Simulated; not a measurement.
# The BaO/AgBr superlattice along [001]: levels across the interface, part 2 of 3

Wanted: how the levels line up in the BaO/AgBr superlattice along [001]. Spin–orbit coupling is left out of the bands throughout.

DFT, LDA, plane-wave PAW, default files, scalar-relativistic.

So far: Set-up; Layer-resolved bands, DOS and potential.

### Step 2. Layer-resolved bands, DOS and potential (continued)

A(k,E), AgBr middle over k along the path and E. Zero: valence-band maximum.

Ten even steps from '_' (0.04 eV⁻¹) to '@' (7.63 eV⁻¹), each cell a mean:
```
______________________________________________....::::....____________
____________________________________________............______________
__________........________________________................____________
____........____......________________......______________........____
......______________........__..........________________________......
________________________..........____________________________________
______________________________________________________________________
______________________________________________________________________
______________________________________________________________________
____________........__________________....::----==--::....____________
______..::::........::::..______....::------::::::::------::....______
::::--::::::::::::::::::--------------::................::--------::::
++++============================----::::::::::::::::::::::----====++++
######################****************************************########
++++======------====++**%%@@@@@@%%**++==------::::::--------======++++
++++++==============++++==------==++++==----::::::::::------====++++++
::::::--------====----::..........::::--==++++++++++++++======----::::
::::::::::::::::::::....................::::::::::::::::::::::::::::::
________________________________________....................__________
______________________________________________________________________
______________________________________________________________________
______________________________________________________________________
```
Columns: k along the path (Å⁻¹) from 0 to 2.64; rows upwards: E (eV) from -7.34 to 5.69.

Peaks of A(k,E) at the labelled points: for each region the eleven nearest the zero at most, each over 6 % of that point's highest, less those above the energy where the solved bands run out; weight and spread sum the levels within three half widths or 0.3 eV, so near peaks share levels. Peaks of the spectral function, the first 40 of 78 rows:

| point | weight on | E (eV) | A (1/eV) | weight near the peak | rms spread of levels (eV) |
| --- | --- | --- | --- | --- | --- |
| M | total | -4.62 | 19.22 | 16 | 0.26 |
| M | total | -4.02 | 12.71 | 12 | 0.351 |
| M | total | -3.32 | 24.92 | 24 | 0.236 |
| M | total | -3.04 | 24.81 | 28 | 0.284 |
| M | total | -2.68 | 23.76 | 28 | 0.325 |
| M | total | -2.32 | 23.99 | 28 | 0.349 |
| M | total | -1.68 | 39.46 | 32 | 0.172 |
| M | total | 2.7 | 8.042 | 8 | 0.268 |
| M | total | 3.22 | 8.117 | 8 | 0.268 |
| M | total | 4.02 | 7.866 | 4 | 0 |
| M | total | 4.78 | 8.922 | 8 | 0.209 |
| M | BaO middle | -1.74 | 6.551 | 5.728 | 0.196 |
| M | BaO middle | 1.44 | 2.128 | 1.307 | 0.037 |
| M | BaO middle | 2.7 | 0.893 | 0.505 | 0.116 |
| M | BaO middle | 4.02 | 1.205 | 0.602 | 0 |
| M | BaO middle | 4.76 | 2.624 | 1.946 | 0.183 |
| M | BaO middle | 5.2 | 1.706 | 2.531 | 0.274 |
| M | AgBr middle | -4.6 | 3.148 | 2.123 | 0.154 |
| M | AgBr middle | -3.4 | 4.718 | 4.238 | 0.232 |
| M | AgBr middle | -2.64 | 5.652 | 6.352 | 0.27 |
| M | AgBr middle | -2.32 | 7 | 5.731 | 0.193 |
| M | AgBr middle | -1.7 | 5.331 | 4.019 | 0.176 |
| M | AgBr middle | 1.7 | 0.733 | 0.404 | 0.029 |
| M | AgBr middle | 3.22 | 2.123 | 1.324 | 0.066 |
| Γ | total | -3.7 | 27.69 | 20 | 0.173 |
| Γ | total | -3 | 29.06 | 28 | 0.281 |
| Γ | total | -2.22 | 24.33 | 36 | 0.38 |
| Γ | total | -1.72 | 33.95 | 38 | 0.303 |
| Γ | total | 0.7 | 7.782 | 4 | 0.005 |
| Γ | total | 1.38 | 7.822 | 4 | 0.024 |
| Γ | total | 2.34 | 9.451 | 8 | 0.254 |
| Γ | total | 2.92 | 6.6 | 10 | 0.413 |
| Γ | total | 3.34 | 9.33 | 10 | 0.292 |
| Γ | total | 3.68 | 9.493 | 10 | 0.296 |
| Γ | total | 4.08 | 6.279 | 8 | 0.402 |
| Γ | BaO middle | -1.82 | 6.327 | 5.719 | 0.209 |
| Γ | BaO middle | 0.7 | 1.46 | 0.816 | 0.002 |
| Γ | BaO middle | 1.34 | 0.857 | 0.375 | 0.012 |
| Γ | BaO middle | 2.26 | 1.716 | 1.008 | 0.056 |
| Γ | BaO middle | 3.36 | 2.198 | 2.343 | 0.212 |

The DOS has structure finer than the step of the table below, so its rows give means over 1 eV, whole bins alone (the curve runs from -28.7 to 5.18 eV). Peaks (eV: height): total -26.8: 29.3, -11.9: 30.6, -3.5: 29.2, -2.3: 43.8; Ag 4d -3.5: 20.0, -2.3: 21.9, -1.6: 5.66; Ba 5p -11.8: 28.8; Br 4p -4.8: 7.32, -4.2: 8.21, -3.3: 5.43, -1.2: 5.53; O 2p -3.5: 4.20, -2.2: 18.9.

* holds the states left over by the projection beside any projected weight of its own, shared among the starred shells. Table of DOS by E, zero at the valence-band maximum; means over each step; 7 of 13 lines; values in states/eV/cell:

| E (eV) | total | Ag 4d | Ba 5p | Br 4p | O 2p | Ag 5s | Ag 5p* |
| --- | --- | --- | --- | --- | --- | --- | --- |
| -28 | 0 | 0 | 0 | 0 | 0 | 0 | 0 |
| -27 | 7.98 | 0.00182 | 0.00220 | 0.0127 | 0.0617 | 0.0195 | 4.0e-5 |
| -26 | 0.0181 | 0 | 0 | 2.3e-5 | 1.3e-4 | 5.4e-5 | 0 |
| -25 | 0 | 0 | 0 | 0 | 0 | 0 | 0 |
| -24 | 0 | 0 | 0 | 0 | 0 | 0 | 0 |
| -23 | 0 | 0 | 0 | 0 | 0 | 0 | 0 |
| -22 | 0 | 0 | 0 | 0 | 0 | 0 | 0 |
| -21 | 0 | 0 | 0 | 0 | 0 | 0 | 0 |
| -20 | 0 | 0 | 0 | 0 | 0 | 0 | 0 |
| -19 | 0 | 0 | 0 | 0 | 0 | 0 | 0 |
| -18 | 0 | 0 | 0 | 0 | 0 | 0 | 0 |
| -17 | 5.26 | 0.0276 | 0.467 | 0.00109 | 0.00288 | 0.0560 | 9.4e-4 |
| -16 | 2.79 | 0.00464 | 0.184 | 0.00121 | 0.00153 | 0.0159 | 1.7e-4 |
| -15 | 6.28 | 0.0777 | 0.116 | 0.0167 | 0.00198 | 0.356 | 0.00207 |
| -14 | 1.67 | 0.0376 | 0.00171 | 0.00429 | 4.9e-5 | 0.0415 | 5.9e-4 |
| -13 | 1.61 | 0.00178 | 1.47 | 0.00366 | 0.0881 | 0.00119 | 4.7e-5 |
| -12 | 20.7 | 0.0257 | 19.3 | 0.0815 | 0.441 | 0.0153 | 0.00910 |
| -11 | 1.67 | 0.00269 | 1.51 | 0.0141 | 0.0262 | 0.00116 | 0.00118 |
| -10 | 0 | 0 | 0 | 0 | 0 | 0 | 0 |
| -9 | 0 | 0 | 0 | 0 | 0 | 0 | 0 |
| -8 | 0 | 0 | 0 | 0 | 0 | 0 | 0 |
| -7 | 0 | 0 | 0 | 0 | 0 | 0 | 0 |
| -6 | 0.0112 | 0.00162 | 0 | 0.00699 | 1.3e-4 | 0.00229 | 2.3e-5 |
| -5 | 7.04 | 1.64 | 0 | 4.33 | 0.110 | 0.801 | 0.0246 |
| -4 | 20.7 | 11.0 | 0 | 6.12 | 2.55 | 0.379 | 0.120 |
| -3 | 20.4 | 12.2 | 0 | 3.09 | 3.93 | 0.222 | 0.211 |
| -2 | 28.5 | 10.4 | 0 | 3.20 | 12.7 | 0.315 | 0.492 |
| -1 | 8.15 | 2.98 | 0 | 3.26 | 1.46 | 0.140 | 0.0971 |
| 0 | 3.22 | 1.26 | 0 | 1.79 | 0.0682 | 0.0168 | 0.0224 |
| 1 | 0.598 | 0.00716 | 0 | 0.0230 | 0.0320 | 0.107 | 0.182 |
| 2 | 3.97 | 0.0399 | 0 | 0.223 | 0.219 | 0.949 | 1.11 |
| 3 | 8.75 | 0.0774 | 0 | 0.565 | 0.524 | 1.81 | 2.41 |
| 4 | 9.11 | 0.0385 | 0 | 0.490 | 0.363 | 1.40 | 2.57 |

This run's widths, added to any smearing of the DOS itself: Gaussian 0.3 eV, Lorentzian 0.05 eV. Table of intensity by binding energy, zero at the valence-band maximum; values in % of the maximum within 13 eV:

| binding energy (eV) | 21.2 eV | 60 eV | 150 eV | 1486.7 eV | 5414.7 eV |
| --- | --- | --- | --- | --- | --- |
| 0 | 11.1 | 5.14 | 4.15 | 10.3 | 3.91 |
| 2 | 82.2 | 65.6 | 85.5 | 52.3 | 16.4 |
| 4 | 63.0 | 49.2 | 36.4 | 72.1 | 23.8 |
| 6 | 0.409 | 0.243 | 0.226 | 0.416 | 0.172 |
| 8 | 0.0905 | 0.0727 | 0.0856 | 0.144 | 0.0858 |
| 10 | 0.0427 | 0.0558 | 0.130 | 0.253 | 0.236 |
| 12 | - | 8.60 | 34.2 | 81.3 | 86.7 |
| 14 | - | 0.123 | 0.732 | 1.02 | 1.19 |
| 16 | - | 0.733 | 4.89 | 1.95 | 1.19 |
| 18 | - | 0.0479 | 0.276 | 0.140 | 0.0997 |
| 20 | - | 0.0135 | 0.0571 | 0.0445 | 0.0380 |
| 22 | - | 0.00838 | 0.0315 | 0.0323 | 0.0323 |
| 24 | - | 0.00734 | 0.0346 | 0.0458 | 0.0573 |
| 26 | - | 0.0305 | 0.295 | 0.464 | 0.682 |
| 28 | - | 0.0134 | 0.116 | 0.182 | 0.263 |

Maxima picked by a test of local sharpness, so broad peaks and shoulders can be missing; peaks within 0.45 eV of a curve's cut are left out. Valence peaks, by row:

| photon energy (eV) | binding energy (eV) | height (% of the maximum within 13 eV) | main shell | its share (%) |
| --- | --- | --- | --- | --- |
| 21.2 | 4.793 | 36.29 | Br 4p | 84.55 |
| 21.2 | 4.043 | 63.68 | Br 4p | 53.27 |
| 21.2 | 3.543 | 64.08 | Ag 4d | 45.84 |
| 21.2 | 2.243 | 100 | O 2p | 52.4 |
| 21.2 | 0.243 | 22.24 | Br 4p | 75.86 |
| 60 | 16.59 | 12.93 | O 2s | 95.73 |
| 60 | 11.84 | 9.562 | Ba 5p | 77.18 |
| 60 | 3.493 | 69.99 | Ag 4d | 87.48 |
| 60 | 2.293 | 100 | Ag 4d | 65.21 |
| 60 | 0.293 | 10.31 | Ag 4d | 91.46 |
| 150 | 26.79 | 41.85 | Ba 5s | 97.21 |
| 150 | 16.59 | 86.14 | O 2s | 98.1 |
| 150 | 15.19 | 20.31 | Br 4s | 92.74 |
| 150 | 14.54 | 21.38 | Br 4s | 97.01 |
| 150 | 11.84 | 39.22 | Ba 5p | 75.92 |
| 150 | 3.543 | 43.47 | Ag 4d | 45.95 |
| 150 | 2.193 | 100 | O 2p | 76.34 |
| 150 | 0.243 | 8.237 | Br 4p | 49.27 |
| 1487 | 26.79 | 66.63 | Ba 5s | 99.33 |
| 1487 | 16.59 | 31.01 | O 2s | 85.91 |
| 1487 | 15.19 | 27.86 | Br 4s | 92.51 |
| 1487 | 14.54 | 29.77 | Br 4s | 95.33 |
| 1487 | 11.84 | 93.96 | Ba 5p | 96.58 |
| 1487 | 4.043 | 72.59 | Ag 4d | 76.65 |
| 1487 | 3.493 | 93.38 | Ag 4d | 88.02 |
| 1487 | 2.343 | 100 | Ag 4d | 89.72 |
| 1487 | 1.393 | 36.6 | Ag 4d | 69.98 |
| 1487 | 0.243 | 20.73 | Ag 4d | 61.03 |
| 5415 | 26.79 | 99.01 | Ba 5s | 99.55 |
| 5415 | 16.59 | 16.08 | O 2s | 71.06 |
| 5415 | 15.19 | 34.04 | Br 4s | 94.68 |
| 5415 | 14.54 | 36.34 | Br 4s | 97.64 |
| 5415 | 11.84 | 100 | Ba 5p | 98.15 |
| 5415 | 4.793 | 12.95 | Br 4p | 62.41 |
| 5415 | 4.093 | 24.24 | Ag 4d | 58.05 |
| 5415 | 3.493 | 27.47 | Ag 4d | 76.57 |
| 5415 | 2.343 | 28.76 | Ag 4d | 79.83 |
| 5415 | 1.393 | 12.81 | Ag 4d | 51.14 |
| 5415 | 0.243 | 7.922 | Br 4p | 56.1 |

The planar mean, electrostatic potential oscillates, so the rows of the table below give means over windows of 2.73 Å about each position, cut where the curve ends. Its maxima inside the range that stand out by 2 % of the span (Å: eV): 1.3: 0.318, 3.9: 0.323, 6.5: 0.350, 9.1: 0.414, 11.9: 3.89, 14.7: 3.42, 17.4: 3.86, 20.3: 0.475. Its minima: 2.6: -10.5, 5.2: -10.6, 7.8: -10.5, 10.5: -9.20, 13.2: -11.4, 16.0: -11.4, 18.7: -9.19.

From the valence-band maximum. Table of planar mean, electrostatic potential by z; means over each step:

| z (Å) | planar mean, electrostatic potential (eV) |
| --- | --- |
| 1.36 | -4.95 |
| 4.09 | -4.79 |
| 6.82 | -4.82 |
| 9.55 | -4.12 |
| 12.28 | -3.08 |
| 15.01 | -3.27 |
| 17.74 | -2.57 |
| 20.47 | -3.42 |

The intensity has structure finer than the step of the table below, so its rows give means over 1 eV, whole bins alone (the curve runs from -28.7 to 1.38 eV). Peaks (eV: height): O K -2.1: 99.5; O K, E along x -2.2: 111; O K, E along y -2.2: 111; O K, E along z -4.0: 43.3, -2.1: 82.1; Ag L-beta2 -3.0: 100.0.

Shapes are the site's partial DOS without matrix elements, which overweights lines from ligand s bands. Table of intensity by emission energy less the core level's binding energy, zero at the valence-band maximum; means over each step; 7 of 10 lines; values in % of the unpolarised maximum:

| emission energy less the core level's binding energy (eV) | O K | O K, E along x | O K, E along y | O K, E along z | Ag L-beta2 | Br K-beta valence | Br K-beta valence, E along x |
| --- | --- | --- | --- | --- | --- | --- | --- |
| -28 | 0.0157 | 0.0134 | 0.0134 | 0.0204 | 0.343 | 0.510 | 0.454 |
| -27 | 0.370 | 0.284 | 0.284 | 0.544 | 0.374 | 0.589 | 0.493 |
| -26 | 0.0601 | 0.0473 | 0.0473 | 0.0856 | 0.406 | 0.614 | 0.537 |
| -25 | 0.0118 | 0.0108 | 0.0108 | 0.0137 | 0.442 | 0.627 | 0.587 |
| -24 | 0.0101 | 0.00974 | 0.00974 | 0.0110 | 0.485 | 0.669 | 0.645 |
| -23 | 0.0104 | 0.0101 | 0.0101 | 0.0109 | 0.536 | 0.730 | 0.712 |
| -22 | 0.0112 | 0.0110 | 0.0110 | 0.0116 | 0.597 | 0.808 | 0.791 |
| -21 | 0.0124 | 0.0121 | 0.0121 | 0.0128 | 0.670 | 0.902 | 0.884 |
| -20 | 0.0139 | 0.0136 | 0.0136 | 0.0144 | 0.760 | 1.02 | 0.994 |
| -19 | 0.0159 | 0.0156 | 0.0156 | 0.0167 | 0.876 | 1.16 | 1.13 |
| -18 | 0.0189 | 0.0183 | 0.0183 | 0.0201 | 1.04 | 1.33 | 1.29 |
| -17 | 0.0404 | 0.0330 | 0.0330 | 0.0551 | 1.28 | 1.57 | 1.50 |
| -16 | 0.0400 | 0.0340 | 0.0340 | 0.0518 | 1.55 | 1.88 | 1.78 |
| -15 | 0.0486 | 0.0365 | 0.0365 | 0.0727 | 1.87 | 2.28 | 2.14 |
| -14 | 0.0641 | 0.0604 | 0.0604 | 0.0715 | 2.08 | 2.75 | 2.53 |
| -13 | 0.770 | 0.781 | 0.781 | 0.750 | 2.32 | 3.46 | 3.05 |
| -12 | 2.78 | 2.28 | 2.28 | 3.78 | 2.77 | 4.42 | 3.78 |
| -11 | 0.400 | 0.196 | 0.196 | 0.809 | 3.41 | 5.29 | 4.79 |
| -10 | 0.0930 | 0.0849 | 0.0849 | 0.109 | 4.38 | 6.60 | 6.34 |
| -9 | 0.100 | 0.0959 | 0.0959 | 0.109 | 5.96 | 9.06 | 8.88 |
| -8 | 0.133 | 0.128 | 0.128 | 0.143 | 8.66 | 13.6 | 13.4 |
| -7 | 0.201 | 0.189 | 0.189 | 0.225 | 13.8 | 23.0 | 22.6 |
| -6 | 0.379 | 0.324 | 0.324 | 0.488 | 25.0 | 43.9 | 43.2 |
| -5 | 1.86 | 0.869 | 0.869 | 3.85 | 49.0 | 79.0 | 78.2 |
| -4 | 17.2 | 10.5 | 10.5 | 30.6 | 82.8 | 98.5 | 98.0 |
| -3 | 31.8 | 39.5 | 39.5 | 16.4 | 98.6 | 90.7 | 90.1 |
| -2 | 79.9 | 88.5 | 88.5 | 62.7 | 83.5 | 80.8 | 82.9 |
| -1 | 14.1 | 8.09 | 8.09 | 26.1 | 53.1 | 68.6 | 72.1 |
| 0 | 1.37 | 0.877 | 0.877 | 2.35 | 30.2 | 46.8 | 48.2 |

Window up to 5.2 eV. Shell moments, by row:

| element | shell | occupied states an atom | centre of occupied part (eV) | rms width of occupied part (eV) | centre up to the window's top (eV) | rms width up to the window's top (eV) |
| --- | --- | --- | --- | --- | --- | --- |
| Ba | 5s | 1.907 | -26.79 | 0.09581 | -26.79 | 0.09581 |
| Ba | 6s | 0.4529 | -10.88 | 8.799 | -1.1 | 8.748 |
| Ba | 5p | 5.765 | -12.08 | 0.8795 | -12.08 | 0.8795 |
| Ba | 6p | 0.1852 | -2.465 | 1.043 | -1.482 | 2.479 |
| O | 2s | 1.896 | -16 | 1.996 | -15.26 | 4.204 |
| O | 2p | 5.369 | -2.704 | 2.161 | -2.357 | 2.534 |
| Ag | 5s | 0.5957 | -6.237 | 5.104 | -0.0119 | 5.424 |
| Ag | 5p* | 0.2452 | -2.562 | 1.553 | 3.016 | 2.179 |
| Ag | 4d | 9.928 | -2.942 | 1.33 | -2.916 | 1.385 |
| Br | 4s | 1.921 | -14.32 | 2.454 | -13.73 | 3.951 |
| Br | 4p | 5.483 | -3.081 | 1.791 | -2.69 | 2.326 |
| Ba | 5d* | 0.237 | -2.486 | 1.305 | 3.043 | 2.121 |

Recipe: projected DOS times atomic cross section and asymmetry factor (unpolarised light, 90° from the beam), occupied states only, Fermi edge at 300 K, a Lorentzian width of 0.05 eV growing by 0 eV per eV of binding energy, and a resolution of 0.3 eV. Curves are cut 10 eV under the photon energy, above any shell that the free atom's threshold puts out of reach, or at the lower edge of the window: 10.7 eV at 21.2 eV, 28.7 eV at 60 eV, 28.7 eV at 150 eV, 28.7 eV at 1486.7 eV and 28.7 eV at 5414.7 eV. A star in tables and legends marks shells that hold the states left over by the projection (1.4 % of the filled ones), a stand-in for orbitals that the files don't project on. Matrix elements of the solid and inelastic losses aren't modelled, nor non-dipole terms, which matter above 3 keV.

How the area divides among the shells (%):

| shell | 21.2 eV | 60 eV | 150 eV | 1486.7 eV | 5414.7 eV |
| --- | --- | --- | --- | --- | --- |
| Ba 5s | 0.0 | 0.7 | 5.9 | 7.2 | 17.2 |
| Ba 5p | 0.0 | 3.0 | 8.7 | 19.9 | 34.4 |
| O 2s | 0.0 | 4.1 | 20.0 | 4.7 | 3.2 |
| O 2p | 28.6 | 22.9 | 34.2 | 0.7 | 0.1 |
| Ag 4d | 28.6 | 67.0 | 16.0 | 48.4 | 19.9 |
| Br 4s | 0.0 | 0.9 | 6.3 | 6.4 | 12.8 |
| Br 4p | 41.5 | 1.2 | 8.2 | 11.8 | 10.8 |

Cross sections used, in Mb an electron:

| shell | 21.2 eV | 60 eV | 150 eV | 1486.7 eV | 5414.7 eV |
| --- | --- | --- | --- | --- | --- |
| Ba 5s | - | 0.072 | 0.044 | 0.0014 | 1.3e-4 |
| Ba 5p | - | 0.13 | 0.029 | 0.0014 | 9.2e-5 |
| O 2s | - | 0.41 | 0.15 | 9.4e-4 | 2.4e-5 |
| O 2p | 2.7 | 0.89 | 0.098 | 6.3e-5 | 4.6e-7 |
| Ag 4d | 1.9 | 1.5 | 0.038 | 0.0021 | 3.5e-5 |
| Br 4s | - | 0.093 | 0.046 | 0.0013 | 9.5e-5 |
| Br 4p | 3.2 | 0.057 | 0.026 | 8.7e-4 | 3.2e-5 |

Regions along c: BaO middle from 1.3 to 3.9 Å, AgBr middle from 11.9 to 14.5 Å.

The largest force component on a free atom is 0.013 eV/Å, so the atoms are at rest for these settings too. The starting moments died away, so the state found is non-magnetic.

Cost of the run (SCF, states at listed k-points and DOS, LDA, spin-polarised, BaAgBrO, 16 atoms, k-mesh 6×6×2, cutoff 420 eV, dense mesh 10×10×2): 8.3 min of wall time on 2 threads of Intel Xeon at 2.80GHz (Skylake/Cascade Lake), shared host.

(Continued in part 3 of 3.)

[Logs are printed without paths, hosts, clocks, repeated set-up lines and the standing remarks that a program may print on its own settings, such as how far it seeks lower states.]

[Hosts, paths, dates, database ids (printed as entryN), source tags and the programs' standing remarks are cut or masked in the printed files.]

[Maps of the electrostatic potential energy from the program leave out the sawtooth potential of an applied field or a dipole correction, so their vacuum need not be flat; work functions include it.]
